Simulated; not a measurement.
## CaO (Lime, Fm-3m): mode 4 T1u against volume, fitted and tested on a withheld row

System: CaO (Lime, Fm-3m), 1 O and 1 Ca in the cell. From the study “CaO (Lime, Fm-3m): zone-centre modes under pressure”.

Method: DFT PBE, scalar-relativistic, plane waves, PAW; PAW set soft_1. Settings shared by all rows: cutoff 420 eV, 8×8×8 k-mesh. These are harmonic frequencies at zero temperature: anharmonic shifts, linewidths and thermal expansion are left out. Only the zone centre was solved, so an instability at another wavevector cannot show here.

Without the LO-TO term; each mode is tracked from rest by its pattern, and modes that stay within 0.3 cm⁻¹ of each other stand once; shape and atoms are relaxed in each cell where symmetry leaves them free.

Computed values, one withheld:

```csv
volume (Å³/atom),mode 4 T1u (cm⁻¹)
12.683,?
12.965,314.3
13.246,299.1
13.528,284.2
13.81,269.5
13.951,262.3
14.092,255.1
14.374,240.9
14.656,226.8
14.937,212.8
```

Q: What mode 4 T1u should the row at volume = 12.683 Å³/atom hold? Fit a suitable law to the other rows.

**Law.** A mode obeys ln ω = const − γ ln V where its Grüneisen parameter γ is constant; over this range γ drifts, so a cubic in u = ln(V/13.951) is fitted. In symbols, ln ω = c0 + c1 u + c2 u² + c3 u³, with mode 4 T1u in cm⁻¹.

**Fit.** Least squares on 9 rows gives c0 = 5.5696, c1 = -2.7178, c2 = -4.2567 and c3 = -11.343.

```csv
volume (Å³/atom),ln ω,computed,fit,computed − fit
12.965,5.7503,314.3,314.32,-0.02
13.246,5.7008,299.1,299.07,0.03
13.528,5.6497,284.2,284.17,0.03
13.81,5.5966,269.5,269.56,-0.06
13.951,5.5695,262.3,262.33,-0.03
14.092,5.5417,255.1,255.14,-0.04
14.374,5.4844,240.9,240.88,0.02
14.656,5.4241,226.8,226.76,0.04
14.937,5.3604,212.8,212.84,-0.04
```

At u = 0 the slope gives γ = −c1 = 2.72, and γ changes by −2 c2 = 8.51 per unit of ln V.

**Prediction.** At volume = 12.683 Å³/atom, the fit gives ln ω = 5.7997, so the law predicts 330.21 cm⁻¹. The computed value is 329.9 cm⁻¹, 0.31 below the prediction (0.1 % of it). The row lies beyond the fitted rows, so this is an extrapolation.

Measured cost of this study's runs, whether or not they are used above (PBE, CaO, 2 atoms, k-mesh 8×8×8, cutoff 420 eV), all on 4 threads of Arm Neoverse V1, shared host:

| run | runs | wall time |
| --- | --- | --- |
| cell relaxation | 2 | 0.94 to 1.3 s each |
| DFPT phonons and Raman tensors | 1 | 28 s |
| SCF | 9 | 0.35 to 0.99 s each |
| DFPT phonons | 9 | 2.6 to 8 s each |

[Logs are printed without paths, hosts, clocks, repeated set-up lines and the standing remarks that a program may print on its own settings, such as how far it seeks lower states.]

[Hosts, paths, dates, database ids (printed as entryN), source tags and the programs' standing remarks are cut or masked in the printed files.]
